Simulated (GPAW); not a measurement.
**How K2S absorbs and reflects light**

Wanted: where K2S starts to absorb, how strongly, and its refractive index.

Calculated with GPAW 26.7.0; DFT, LDA, plane-wave PAW (GPAW data sets), scalar-relativistic, RPA, optical limit.

### 1. Set-up

Symmetry: Fm-3m, No. 225, cubic system. The conventional cell has a = 7.391 Å, b = 7.391 Å, c = 7.391 Å, α = 90.00°, β = 90.00°, γ = 90.00°. Nearest to K lie 4 S at 3.20 Å. Nearest to S lie 8 K at 3.20 Å. Farther neighbours and most contacts between anions are not listed.

### 2. Ground state

First the ground state: is it a metal or has it a gap?

This step: DFT, LDA, plane-wave PAW (GPAW data sets), scalar-relativistic, ground state (GPAW 26.7.0).

gs.py

```python
from ase import Atoms
from ase.dft.bandgap import bandgap
from gpaw import GPAW, PW, FermiDirac

atoms = Atoms(['K', 'K', 'S'],
              cell=[[0.000000000000, 3.695500000000, 3.695500000000],
                    [3.695500000000, 0.000000000000, 3.695500000000],
                    [3.695500000000, 3.695500000000, 0.000000000000]],
              scaled_positions=[[0.750000000000, 0.750000000000, 0.750000000000],
                                [0.250000000000, 0.250000000000, 0.250000000000],
                                [0.000000000000, 0.000000000000, 0.000000000000]],
              pbc=[True, True, True])
atoms.calc = GPAW(mode=PW(500), xc='LDA', kpts={'size': (5, 5, 5), 'gamma': True},
                  occupations=FermiDirac(0.05), maxiter=150, txt='gs.txt')
print('energy (eV)', atoms.get_potential_energy())
print('Fermi level (eV)', atoms.calc.get_fermi_level())
print('valence electrons', atoms.calc.get_number_of_electrons())
print('gap (eV)', bandgap(atoms.calc, output=None)[0])
print('direct gap (eV)', bandgap(atoms.calc, direct=True, output=None)[0])
atoms.calc.write('gs.gpw')
```

Started as:

```bash
OMP_NUM_THREADS=1 python gs.py
```

Numbers of over 12 decimals in the logs are rounded to 6 here.

Output:

```text
__  _  _
 | _ |_)|_||  |
 |__||  | ||/\| - 26.7.0

Versions:
  Python: 3.12.14
  ASE:    3.29.0
  Numpy:  2.5.5
  Scipy:  1.18.1
  Libxc:  7.0.0

Input parameters:
  mode=PW(ecut=500.0),
  kpts=MonkhorstPack(size=(5, 5, 5), gamma=True),
  maxiter=150,
  occupations=Occupations(name='fermi-dirac', width=0.05, fixmagmom=False),
  xc=XC(name='LDA')

Diagonalizing LCAO Hamiltonian
Converting LCAO to pw mode

                        K

             K

       S

Atoms  # Å, Bohr magnetons
|   | symbol |        x |        y |        z |    initial magnetic moments |
| 0 |      K | 5.543250 | 5.543250 | 5.543250 | ( 0.0000,  0.0000,  0.0000) |
| 1 |      K | 1.847750 | 1.847750 | 1.847750 | ( 0.0000,  0.0000,  0.0000) |
| 2 |      S | 0.000000 | 0.000000 | 0.000000 | ( 0.0000,  0.0000,  0.0000) |

Unit cell  # Å
| periodic |        x |        y |        z |  lengths |    angles |
|      yes | 0.000000 | 3.695500 | 3.695500 | 5.226226 | 60.000000 |
|      yes | 3.695500 | 0.000000 | 3.695500 | 5.226226 | 60.000000 |
|      yes | 3.695500 | 3.695500 | 0.000000 | 5.226226 | 60.000000 |

Number of symmetries: 48
Symmetry operations  # r_c * U_cc + t_c -> r_c
|    | kind |            matrix            |
|  0 |  σ   |  1, 0, 0,  1, 0,-1,  1,-1, 0 |
|  1 |  C2  |  1, 0, 0,  1,-1, 0,  1, 0,-1 |
|  2 |  E   |  1, 0, 0,  0, 1, 0,  0, 0, 1 |
|  3 |  σ   |  1, 0, 0,  0, 0, 1,  0, 1, 0 |
|  4 |  C4  |  1, 0,-1,  1, 0, 0,  1,-1, 0 |
|  5 |  S6  |  1, 0,-1,  1,-1, 0,  1, 0, 0 |
|  6 |  σ   |  1, 0,-1,  0, 1,-1,  0, 0,-1 |
|  7 |  C3  |  1, 0,-1,  0, 0,-1,  0, 1,-1 |
|  8 |  S6  |  1,-1, 0,  1, 0, 0,  1, 0,-1 |
|  9 |  C4  |  1,-1, 0,  1, 0,-1,  1, 0, 0 |
| 10 |  C3  |  1,-1, 0,  0,-1, 1,  0,-1, 0 |
| 11 |  σ   |  1,-1, 0,  0,-1, 0,  0,-1, 1 |
| 12 |  σ   |  0, 1, 0,  1, 0, 0,  0, 0, 1 |
| 13 |  C4  |  0, 1, 0,  0, 1,-1, -1, 1, 0 |
| 14 |  C3  |  0, 1, 0,  0, 0, 1,  1, 0, 0 |
| 15 |  S6  |  0, 1, 0, -1, 1, 0,  0, 1,-1 |
| 16 |  C2  |  0, 1,-1,  1, 0,-1,  0, 0,-1 |
| 17 |  σ   |  0, 1,-1,  0, 1, 0, -1, 1, 0 |
| 18 |  S4  |  0, 1,-1,  0, 0,-1,  1, 0,-1 |
| 19 |  C4  |  0, 1,-1, -1, 1, 0,  0, 1, 0 |
| 20 |  C3  |  0, 0, 1,  1, 0, 0,  0, 1, 0 |
| 21 |  σ   |  0, 0, 1,  0, 1, 0,  1, 0, 0 |
| 22 |  S6  |  0, 0, 1,  0,-1, 1, -1, 0, 1 |
| 23 |  C4  |  0, 0, 1, -1, 0, 1,  0,-1, 1 |
| 24 |  S4  |  0, 0,-1,  1, 0,-1,  0, 1,-1 |
| 25 |  C3  |  0, 0,-1,  0, 1,-1,  1, 0,-1 |
| 26 |  C2  |  0, 0,-1,  0,-1, 0, -1, 0, 0 |
| 27 |  S6  |  0, 0,-1, -1, 0, 0,  0,-1, 0 |
| 28 |  S4  |  0,-1, 1,  1,-1, 0,  0,-1, 0 |
| 29 |  C4  |  0,-1, 1,  0, 0, 1, -1, 0, 1 |
| 30 |  C2  |  0,-1, 1,  0,-1, 0,  1,-1, 0 |
| 31 |  σ   |  0,-1, 1, -1, 0, 1,  0, 0, 1 |
| 32 |  C3  |  0,-1, 0,  1,-1, 0,  0,-1, 1 |
| 33 |  S6  |  0,-1, 0,  0, 0,-1, -1, 0, 0 |
| 34 |  S4  |  0,-1, 0,  0,-1, 1,  1,-1, 0 |
| 35 |  C2  |  0,-1, 0, -1, 0, 0,  0, 0,-1 |
| 36 |  C2  | -1, 1, 0,  0, 1, 0,  0, 1,-1 |
| 37 |  S6  | -1, 1, 0,  0, 1,-1,  0, 1, 0 |
| 38 |  S4  | -1, 1, 0, -1, 0, 1, -1, 0, 0 |
| 39 |  C3  | -1, 1, 0, -1, 0, 0, -1, 0, 1 |
| 40 |  S6  | -1, 0, 1,  0, 0, 1,  0,-1, 1 |
| 41 |  C2  | -1, 0, 1,  0,-1, 1,  0, 0, 1 |
| 42 |  C3  | -1, 0, 1, -1, 1, 0, -1, 0, 0 |
| 43 |  S4  | -1, 0, 1, -1, 0, 0, -1, 1, 0 |
| 44 |  C2  | -1, 0, 0,  0, 0,-1,  0,-1, 0 |
| 45 |  i   | -1, 0, 0,  0,-1, 0,  0, 0,-1 |
| 46 |  σ   | -1, 0, 0, -1, 1, 0, -1, 0, 1 |
| 47 |  C2  | -1, 0, 0, -1, 0, 1, -1, 1, 0 |

BZ-sampling:
  Number of BZ points: 125
  Number of IBZ points: 10

  Monkhorst-Pack size: [5, 5, 5]
  Monkhorst-Pack shift: [0, 0, 0]

K-points  # in reciprocal-cell coordinates
|   |                                coordinates |     weight |
| 0 | (  0.00000000,   0.00000000,   0.00000000) | 0.00800000 |
| 1 | (  0.20000000,   0.20000000,   0.00000000) | 0.04800000 |
| 2 | (  0.20000000,   0.20000000,   0.20000000) | 0.06400000 |
| 3 | (  0.40000000,   0.20000000,  -0.20000000) | 0.19200000 |
| 4 | (  0.40000000,   0.20000000,   0.20000000) | 0.09600000 |
| 5 | (  0.40000000,   0.40000000,  -0.40000000) | 0.19200000 |
| 6 | (  0.40000000,   0.40000000,  -0.20000000) | 0.09600000 |
| 7 | (  0.40000000,   0.40000000,   0.00000000) | 0.04800000 |
| 8 | (  0.40000000,   0.40000000,   0.20000000) | 0.19200000 |
| 9 | (  0.40000000,   0.40000000,   0.40000000) | 0.06400000 |

Plane wave coefficients: 2637
Cutoff: 500.0 eV

Spin-components: 1 (collinear spins)
Bands:           14
Projectors:      15
Spin-degeneracy: 2
Datatype:        complex128

Parallelization:
  kpt:    1
  domain: 1
  band:   1

Density:
  Valence electrons: 24.0
  Components: 1
  Grid points: [27 27 27]
  Charge: 0.0  # |e|

Potential:
  Grid points: [27 27 27]

species:
  K:
    name:    Potassium
    id:
    Z:       19.0
    valence: 9
    core:    10
    charge:  0.0  # [|e|]
    compensation charges:
      type: gauss
      rc: 0.35  # [Å]
      lmax: 2
    cutoffs:
      filter: 1.91  # [Å]
      core: 1.27  # [Å]
    projectors
    | kind |    occ | energy [eV] | rcut [Å] |
    |   3s |  2.000 |     -35.177 |    1.122 |
    |   4s |  1.000 |      -2.428 |    1.122 |
    |   3p |  6.000 |     -18.839 |    1.106 |
    |    p |        |       8.373 |    1.106 |
    |    d |        |       0.000 |    0.937 |

    Using partial waves for K as LCAO basis

  S:
    name:    Sulfur
    id:
    Z:       16.0
    valence: 6
    core:    10
    charge:  0.0  # [|e|]
    compensation charges:
      type: gauss
      rc: 0.24  # [Å]
      lmax: 2
    cutoffs:
      filter: 1.77  # [Å]
      core: 1.66  # [Å]
    projectors
    | kind |    occ | energy [eV] | rcut [Å] |
    |   3s |  2.000 |     -17.278 |    0.974 |
    |   3p |  4.000 |      -7.106 |    0.979 |
    |    s |        |       9.933 |    0.974 |
    |    p |        |      20.105 |    0.979 |
    |    d |        |       0.000 |    0.900 |

    Using partial waves for S as LCAO basis

Reference energy: -43505.923914  # eV

eigensolver:
  PPCG
  Converge bands: occupied
  niter=2

density mixing:
  MSR1-Mixer
  Pratt-step length: 0.05
  Maximum mixing coefficient: 0.75
  Old densities: 10
  SVD Regularization: 0.005
  Good broyden scale: 1.0
  Trust region scale: 1.0
  Backstep threshold: 4.0
  History deletion threshold: 6.0
  Fourier metric: weight=20.0, sigma=0.015

occupation numbers:
  Fermi-Dirac:
    width: 0.0500  # eV

poisson solver:
  ecut: 4000.0  # eV

xc functional:
  name: None

convergence criteria:
- Maximum [total energy] change in last 3 cyles: 0.0005 eV / valence electron
- Maximum integral of absolute [dens]ity change: 0.0001 electrons / valence electron
- Maximum integral of absolute [eigenst]ate change: 4e-08 eV^2 / valence electron
maximum number of iterations: 150

SCF iterations
|iter     |      energy | eigst |  dens |
|iter:   1||  -12.032012 | -0.10 |       |
|iter:   2||  -11.754885 | -1.98 | -1.07 |
|iter:   3||  -10.808942 | -0.90 | -1.11 |
|iter:   4||  -10.777012 | -2.23 | -1.53 |
|iter:   5||  -10.773568 | -3.14 | -1.89 |
|iter:   6||  -10.773674c| -4.50 | -2.45 |
|iter:   7||  -10.773686c| -5.73 | -3.25 |
|iter:   8||  -10.773686c| -6.86 | -3.77 |
|iter:   9||  -10.773686c| -7.56c| -4.83c|

Converged in 9 steps
SCF loop duration: 6.090 s (0.677 s/step)
Energy contributions relative to reference atoms: (reference = -43505.923914)

Energy contributions:
  Kinetic:          -1.339131
  Coulomb:           3.322550
  Zero:             -1.282872
  External:          0.000000
  Xc:              -11.474234
  Entropy:          -0.000000
  Spinorbit:         0.000000
  ----------------------------
  Free energy:     -10.773686
  Extrapolated:    -10.773686

dipole moment: (-23.634880, -23.634880, -23.634880)  # |e|*Ang

Fermi level: 2.268
Eigenvalues  # (at kpt = [0.000, 0.000, 0.000])
| band index |      eig [eV] | occ [0-2] |
|          0 |       -27.711 |     2.000 |
|        ... |               |           |
|          4 |       -11.545 |     2.000 |
|          5 |       -11.291 |     2.000 |
|          6 |       -11.291 |     2.000 |
|          7 |       -11.291 |     2.000 |
|          8 |        -8.462 |     2.000 |
|          9 |         0.909 |     2.000 |
|         10 |         0.909 |     2.000 |
|         11 |         0.909 |     2.000 |
|         12 |         3.240 |     0.000 |
|         13 |         8.407 |     0.000 |

Gap: 2.133 eV
Transition (v -> c):
  (s=0, k=6, n=11, [0.40, 0.40, -0.20]) -> (s=0, k=0, n=12, [0.00, 0.00, 0.00])
Direct/indirect transitions are different
Direct gap: 2.331 eV
Transition at: (s=0, k=0, n=11, [0.00, 0.00, 0.00])

--- standard output ---
energy (eV) -10.773686
Fermi level (eV) 2.267536
valence electrons 24.0
gap (eV) 2.132833
direct gap (eV) 2.331072
```

Elapsed: 7.6 s, on 1 thread of Arm Neoverse V1, shared host; peak memory 0.15 GiB.

Read-outs, printed or worked out from the files:

| Item | Value |
| --- | --- |
| energy | -10.77 eV |
| Fermi energy | 2.268 eV |
| gap on the k-mesh | 2.133 eV |
| direct gap on the mesh | 2.331 eV |
| electrons | 24 |

There is a gap, 2.13 eV on this mesh (points off the mesh can give less), so no carriers' term is needed.

### 3. Bands for the response

The response needs many more empty bands than the density does.

This step: DFT, LDA, plane-wave PAW (GPAW data sets), scalar-relativistic, bands at fixed density (GPAW 26.7.0).

nscf.py

```python
from ase.dft.bandgap import bandgap
from gpaw import GPAW, FermiDirac

calc = GPAW('gs.gpw').fixed_density(kpts={'size': (16, 16, 16), 'gamma': True}, nbands=66, convergence={'bands': 60},
                                    occupations=FermiDirac(0.001), txt='nscf.txt')
print('gap (eV)', bandgap(calc, output=None)[0])
print('direct gap (eV)', bandgap(calc, direct=True, output=None)[0])
print('top band over the Fermi level (eV)', min(calc.get_eigenvalues(kpt=k)[59] for k in range(len(calc.get_ibz_k_points()))) - calc.get_fermi_level())
calc.write('full.gpw', mode='all')
```

Started as:

```bash
OMP_NUM_THREADS=1 python nscf.py
```

Output:

```text
Diagonalizing LCAO Hamiltonian
Converting LCAO to pw mode
convergence criteria:
- Maximum integral of absolute [eigenst]ate change: 4e-08 eV^2 / valence electron
maximum number of iterations: 150

SCF iterations
|iter     |      energy | eigst |  dens |
|iter:   1||             | +3.82 |       |
|iter:   2||             | +2.53 |       |
|iter:   3||             | +1.36 |       |
|iter:   4||             | +0.02 |       |
|iter:   5||             | -0.89 |       |
|iter:   6||             | -1.83 |       |
|iter:   7||             | -2.55 |       |
|iter:   8||             | -3.45 |       |
|iter:   9||             | -4.18 |       |
|iter:  10||             | -5.09 |       |
|iter:  11||             | -5.85 |       |
|iter:  12||             | -6.54 |       |
|iter:  13||             | -6.99 |       |
|iter:  14||             | -7.32 |       |
|iter:  15||             | -7.58c|       |
SCF steps: 15
  __  _  _
 | _ |_)|_||  |
 |__||  | ||/\| - 26.7.0

Versions:
  Python: 3.12.14
  ASE:    3.29.0
  Numpy:  2.5.5
  Scipy:  1.18.1
  Libxc:  7.0.0

Input parameters:
  mode=PW(ecut=500.0),
  convergence={'bands': 60},
  gpts=array([27, 27, 27]),
  kpts=MonkhorstPack(size=(16, 16, 16), gamma=True),
  maxiter=150,
  nbands=66,
  occupations=Occupations(name='fermi-dirac', width=0.001, fixmagmom=False),
  parallel={},
  xc=XC(name='LDA')

--- standard output ---
gap (eV) 2.123001
direct gap (eV) 2.331072
top band over the Fermi level (eV) 26.216219
```

Elapsed: 11 min, on 1 thread; peak memory 0.63 GiB.

Read-outs, printed or worked out from the files:

```
gap on the k-mesh : 2.123 eV
```

### 4. Dielectric function, RPA

Local fields let the induced charge screen the field inside the cell, which as a rule lowers ε, most along directions where the density is uneven.

This step: DFT, LDA, plane-wave PAW (GPAW data sets), scalar-relativistic, RPA, optical limit (GPAW 26.7.0).

df.py

```python
from gpaw.response.df import DielectricFunction

df = DielectricFunction('full.gpw', frequencies={'type': 'nonlinear', 'domega0': 0.03, 'omega2': 8},
                        ecut=50,
                        eta=0.15,
                        nbands=60,
                        txt='df.txt')
for direction in ['x']:
    df.get_dielectric_function(xc='RPA', direction=direction, filename=f'df_{direction}.csv')
```

Started as:

```bash
OMP_NUM_THREADS=1 python df.py
```

Output:

```text
Using integrator: PointIntegrator
NonLinearFrequencyDescriptor(from 0.000 to 59.990 eV, 488 points)
Nonperiodic BCs:  [False False False]
Using integrator: PointIntegrator
NonLinearFrequencyDescriptor(from 0.000 to 59.990 eV, 488 points)
Nonperiodic BCs:  [False False False]

Calculating chi0 body with:
    Ground state adapter containing:
    Number of spins: 1
    Number of kpoints: 4096
    Number of irreducible kpoints: 145
    Number of completely occupied states: 12
    Number of partially occupied states: 12

    Linear response parametrization:
    q_c: [0.0, 0.0, 0.0]
    Number of frequency points: 488
    Planewave cutoff: 50.0
    Number of bands: 60
    Number of planewaves: 65
    Broadening (eta): 0.15

Integrating chi0 body.

Symmetries of q_c:
    Direct symmetries (Uq -> q): 48
    Indirect symmetries (TUq -> q): 0
In total 48 allowed symmetries.

145 groups of equivalent kpoints. 96.4599609375% reduction.

Integral kind: spectral function

Calculating chi0 optical extensions with:
    Ground state adapter containing:
    Number of spins: 1
    Number of kpoints: 4096
    Number of irreducible kpoints: 145
    Number of completely occupied states: 12
    Number of partially occupied states: 12

    Linear response parametrization:
    Number of frequency points: 488
    Planewave cutoff: 50.0
    Number of bands: 60
    Number of planewaves: 65
    Broadening (eta): 0.15
Integrating chi0 head and wings.

Symmetries of q_c:
    Direct symmetries (Uq -> q): 48
    Indirect symmetries (TUq -> q): 0
In total 48 allowed symmetries.

145 groups of equivalent kpoints. 96.4599609375% reduction.

Integral kind: spectral function wings
```

It took 85 s on 1 thread; peak memory 0.34 GiB.

Read-outs, printed or worked out from the files:

| Quantity | Value |
| --- | --- |
| electronic dielectric constant ε∞, mean over x, y and z (by symmetry where fewer were run) | 3.015 |
| main peak of Im epsilon, first axis | 5.335 eV |
| centre of weight of the strongest loss peak in the window | 10.04 eV |

The Im ε, E ∥ x has structure finer than the step of the table below, so its rows give means over 1 eV, whole bins alone (the curve runs from 0 to 19.9 eV). Peaks (eV: height): 4.2: 2.51, 5.3: 3.02, 8.8: 2.63, 11.9: 0.780, 18.3: 0.772.

Values under the direct gap are tails of Lorentzian lines. The Im ε, E ∥ x by photon energy; means over each step:

| photon energy (eV) | Im ε, E ∥ x |
| --- | --- |
| 1 | 0.0289 |
| 2 | 0.187 |
| 3 | 1.07 |
| 4 | 2.08 |
| 5 | 1.79 |
| 6 | 2.48 |
| 7 | 1.49 |
| 8 | 1.73 |
| 9 | 2.06 |
| 10 | 0.725 |
| 11 | 0.397 |
| 12 | 0.700 |
| 13 | 0.559 |
| 14 | 0.599 |
| 15 | 0.714 |
| 16 | 0.613 |
| 17 | 0.381 |
| 18 | 0.705 |
| 19 | 0.564 |

Table of Re ε, E ∥ x by photon energy:

| photon energy (eV) | Re ε, E ∥ x |
| --- | --- |
| 0 | 3.01 |
| 1 | 3.10 |
| 2 | 3.48 |
| 3 | 3.73 |
| 4 | 3.04 |
| 5 | 3.63 |
| 6 | 1.65 |
| 7 | 1.31 |
| 8 | 1.72 |
| 9 | 0.0116 |
| 10 | 0.202 |
| 11 | 0.991 |
| 12 | 0.976 |
| 13 | 1.01 |
| 14 | 1.05 |
| 15 | 1.02 |
| 16 | 0.844 |
| 17 | 1.02 |
| 18 | 1.12 |
| 19 | 0.921 |

Table of reflectivity at normal incidence, E ∥ x by photon energy; read off at these points:

photon energy (eV), reflectivity at normal incidence, E ∥ x (%) and a bar:
```
     0.00        7.2 ##########
     0.50        7.3 ##########
     1.00        7.6 ##########
     1.50        8.1 ###########
     2.00        9.1 #############
     2.50       10.8 ###############
     3.00       11.1 ###############
     3.50       12.5 #################
     4.00       13.1 ##################
     4.11       13.4 ###################
     4.50        6.3 ########
     5.00       11.8 ################
     5.32       15.8 ######################
     5.50       14.2 ####################
     6.00       14.1 ####################
     6.50       13.0 ##################
     7.00        7.1 ##########
     7.50        6.6 #########
     8.00        8.3 ###########
     8.50       13.6 ###################
     9.00       21.0 ##############################
     9.50       17.3 #########################
    10.00       11.7 ################
    10.50        3.4 ####
    11.00        0.7 
    11.50        1.9 ##
    12.00        3.1 ####
    12.50        2.3 ###
    13.00        1.7 ##
    13.50        1.7 ##
    14.00        1.9 ##
    14.50        2.1 ##
    15.00        2.8 ###
    15.50        2.8 ###
    16.00        2.5 ###
    16.50        1.7 ##
    17.00        0.6 
    17.50        1.7 ##
    18.00        2.4 ###
    18.39        3.2 ####
    18.50        3.1 ####
    19.00        1.6 ##
    19.50        1.8 ##
```

The refractive index n and extinction k by photon energy:

| photon energy (eV) | n | k |
| --- | --- | --- |
| 0.0 | 1.74 | 0 |
| 0.5 | 1.74 | 0.00347 |
| 1.0 | 1.76 | 0.00776 |
| 1.5 | 1.80 | 0.0146 |
| 2.0 | 1.87 | 0.0322 |
| 2.5 | 1.97 | 0.152 |
| 3.0 | 1.95 | 0.267 |
| 3.5 | 1.98 | 0.415 |
| 4.0 | 1.85 | 0.626 |
| 4.5 | 1.45 | 0.435 |
| 5.0 | 1.94 | 0.386 |
| 5.5 | 1.66 | 0.810 |
| 6.0 | 1.54 | 0.847 |
| 6.5 | 1.27 | 0.829 |
| 7.0 | 1.27 | 0.560 |
| 7.5 | 1.33 | 0.518 |
| 8.0 | 1.43 | 0.575 |
| 8.5 | 1.46 | 0.842 |
| 9.0 | 1.07 | 1.06 |
| 9.5 | 0.786 | 0.784 |
| 10.0 | 0.670 | 0.497 |
| 10.5 | 0.771 | 0.232 |
| 11.0 | 1.01 | 0.168 |
| 11.5 | 1.10 | 0.275 |
| 12.0 | 1.05 | 0.363 |
| 12.5 | 1.00 | 0.310 |
| 13.0 | 1.04 | 0.265 |
| 13.5 | 1.08 | 0.265 |
| 14.0 | 1.06 | 0.279 |
| 14.5 | 1.12 | 0.289 |
| 15.0 | 1.07 | 0.344 |
| 15.5 | 1.04 | 0.346 |
| 16.0 | 0.970 | 0.311 |
| 16.5 | 0.964 | 0.256 |
| 17.0 | 1.02 | 0.152 |
| 17.5 | 1.17 | 0.231 |
| 18.0 | 1.11 | 0.315 |
| 18.5 | 1.02 | 0.358 |
| 19.0 | 0.993 | 0.254 |
| 19.5 | 1.06 | 0.272 |

Values under the direct gap are tails of Lorentzian lines. Table of loss function −Im 1/ε at q → 0, E ∥ x by energy loss; read off at these points:

| energy loss (eV) | loss function −Im 1/ε at q → 0, E ∥ x |
| --- | --- |
| 0.00 | 0 |
| 0.50 | 0.00131 |
| 1.00 | 0.00285 |
| 1.50 | 0.00505 |
| 2.00 | 0.00991 |
| 2.50 | 0.0396 |
| 3.00 | 0.0694 |
| 3.50 | 0.0984 |
| 4.00 | 0.159 |
| 4.50 | 0.240 |
| 5.00 | 0.0969 |
| 5.50 | 0.230 |
| 6.00 | 0.274 |
| 6.50 | 0.401 |
| 6.71 | 0.482 |
| 7.00 | 0.380 |
| 7.50 | 0.334 |
| 8.00 | 0.291 |
| 8.50 | 0.306 |
| 9.00 | 0.441 |
| 9.50 | 0.812 |
| 10.00 | 1.37 |
| 10.50 | 0.854 |
| 11.00 | 0.309 |
| 11.50 | 0.369 |
| 12.00 | 0.498 |
| 12.42 | 0.522 |
| 12.50 | 0.513 |
| 13.00 | 0.415 |
| 13.50 | 0.373 |
| 14.00 | 0.407 |
| 14.50 | 0.364 |
| 15.00 | 0.463 |
| 15.50 | 0.495 |
| 15.93 | 0.570 |
| 16.00 | 0.560 |
| 16.50 | 0.499 |
| 17.00 | 0.275 |
| 17.50 | 0.267 |
| 18.00 | 0.399 |
| 18.50 | 0.539 |
| 18.62 | 0.556 |
| 19.00 | 0.458 |
| 19.50 | 0.407 |

Optical constants at common wavelengths, from n + ik = √ε:

| wavelength (nm) | n | k | R (%) | 1/α |
| --- | --- | --- | --- | --- |
| 800 | 1.80 | 0.016 | 8.2 | 4.1 µm |
| 633 | 1.86 | 0.030 | 9.0 | 1.7 µm |
| 532 | 1.95 | 0.089 | 10.4 | 474 nm |
| 450 | 1.96 | 0.223 | 11.0 | 161 nm |
| 365 | 1.98 | 0.365 | 12.1 | 80 nm |
| 308 | 1.84 | 0.637 | 13.2 | 38 nm |
| 248 | 1.94 | 0.385 | 11.8 | 51 nm |

Below the direct gap, k and the depth come from the tails of the Lorentzian lines, not from transitions.

Rows near the edge hang on the gap, which this functional as a rule makes too small, and phonon-assisted absorption is left out.

### 5. Outcome

| Item | Value |
| --- | --- |
| electronic dielectric constant ε∞, mean over x, y and z (by symmetry where fewer were run) (RPA) | 3.01 |
| main peak of Im epsilon, first axis | 5.33 eV |
| centre of weight of the strongest loss peak in the window, first axis | 10.0 eV |

In words: At this level (LDA, RPA) K2S has ε∞ = 3.01 and n = 1.75 at 1550 nm, and Im ε peaks at 5.3 eV. On the mesh the gap is 2.12 eV and the least direct gap 2.33 eV, so on this mesh the band edges lie at different points. Local fields change the static value along x from 3.73 to 3.01 (-19 %). Distinct maxima of Im ε, read by a parabola through the highest points, lie at 4.16 eV (2.5), 5.33 eV (3.0), 5.93 eV (2.6) and 8.86 eV (2.6). Excitons and phonon-assisted transitions are missing; LDA gaps are as a rule too small, which pulls the onset down and ε∞ up. The sum runs over mesh points, so small or evenly spaced maxima can still be ripples of the mesh.

[Machine, clock and banner lines and Python warnings are left out of the logs.]

[Logs are printed without paths, hosts, clocks, repeated set-up lines and the standing remarks that a program may print on its own settings, such as how far it seeks lower states.]

[Hosts, paths, dates, database ids (printed as entryN), source tags and the programs' standing remarks are cut or masked in the printed files.]
